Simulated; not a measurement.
# MgS (Niningerite, Fm-3m): vibrational entropy S against temperature, fitted and tested on a withheld row

System: MgS (Niningerite, Fm-3m), 1 Mg and 1 S in the cell. Cell as run: a = 3.698, b = 3.698, c = 3.698 Å, angles 60.0, 60.0, 60.0°, 2 atoms. From the study “MgS (Niningerite, Fm-3m): phonons and vibrational spectra”.

Method: DFT PBE, scalar-relativistic, plane waves, PAW. Settings shared by all rows: cutoff 420 eV, 8×8×8 k-mesh, 4×4×4 q-mesh, fixed occupations. Without the field, the optical modes at Γ form one degenerate level at 224 cm⁻¹. With the macroscopic field of the longitudinal modes the top of the zone-centre spectrum lies at 389 cm⁻¹, against 224 cm⁻¹ without it. These are harmonic frequencies at zero temperature: anharmonic shifts, linewidths and thermal expansion are left out.

Harmonic thermodynamic functions per atom, from the density of states. Interpolated from a 4×4×4 q mesh.

Results; the value marked ? is withheld:

```csv
temperature (K),vibrational entropy S (J/mol-atom/K)
0,0.00
50,0.99
100,6.07
200,17.60
300,26.36
400,33.03
500,38.36
600,42.78
700,?
800,49.82
900,52.72
1000,55.32
```

Q: What vibrational entropy S should the row at temperature = 700 K hold? Fit a suitable law to the other rows.

**Law.** At high temperature the harmonic entropy is S = 3R [ln(T/θ₀) + 1] + b/T², with kθ₀ the geometric mean of ħω, so S − 3R ln T is a straight line in 1/T² (3R = 24.943 J/(mol K), T in K). Only rows from 300 K up are used. In symbols, S − 3R ln T = c0 + c1 (10⁴/T²), with vibrational entropy S in J/mol-atom/K.

**Fit.** Least squares on 7 rows: the means are 0.0399084 for 10⁴/T² and -116.66 for S − 3R ln T; the sums about the means are Sxx = 0.00797109 and Sxy = 0.0842534. So c1 = Sxy/Sxx = 10.5699 and c0 = -116.66 − c1 × 0.0399084 = -117.082.

```csv
temperature (K),10⁴/T²,S − 3R ln T,computed,fit,computed − fit
300,0.11111,-115.9117,26.36,26.364,-0.004
400,0.0625,-116.4175,33.03,33.026,0.004
500,0.04,-116.6535,38.36,38.354,0.006
600,0.027778,-116.7812,42.78,42.773,0.007
800,0.015625,-116.9169,49.82,49.820,0.000
900,0.012346,-116.9549,52.72,52.723,-0.003
1000,0.01,-116.9829,55.32,55.327,-0.007
```

The intercept is 3R (1 − ln θ₀), so θ₀ = exp(1 − c0/3R) = 297 K, or 206 cm⁻¹.

**Prediction.** At temperature = 700 K, 10⁴/T² = 0.020408, the fit gives S − 3R ln T = -116.8663, so the law predicts 46.540 J/mol-atom/K. The computed value is 46.54 J/mol-atom/K, within one unit of its last digit of the prediction. The row lies between fitted rows, so this is an interpolation.

Run time: 50 s on 4 threads of Arm Neoverse V1, shared host (DFPT phonons, PBE, MgS, 2 atoms, k-mesh 8×8×8, cutoff 420 eV, q-mesh 4×4×4).

[Logs are printed without paths, hosts, clocks, repeated set-up lines and the standing remarks that a program may print on its own settings, such as how far it seeks lower states.]

[Hosts, paths, dates, database ids (printed as entryN), source tags and the programs' standing remarks are cut or masked in the printed files.]
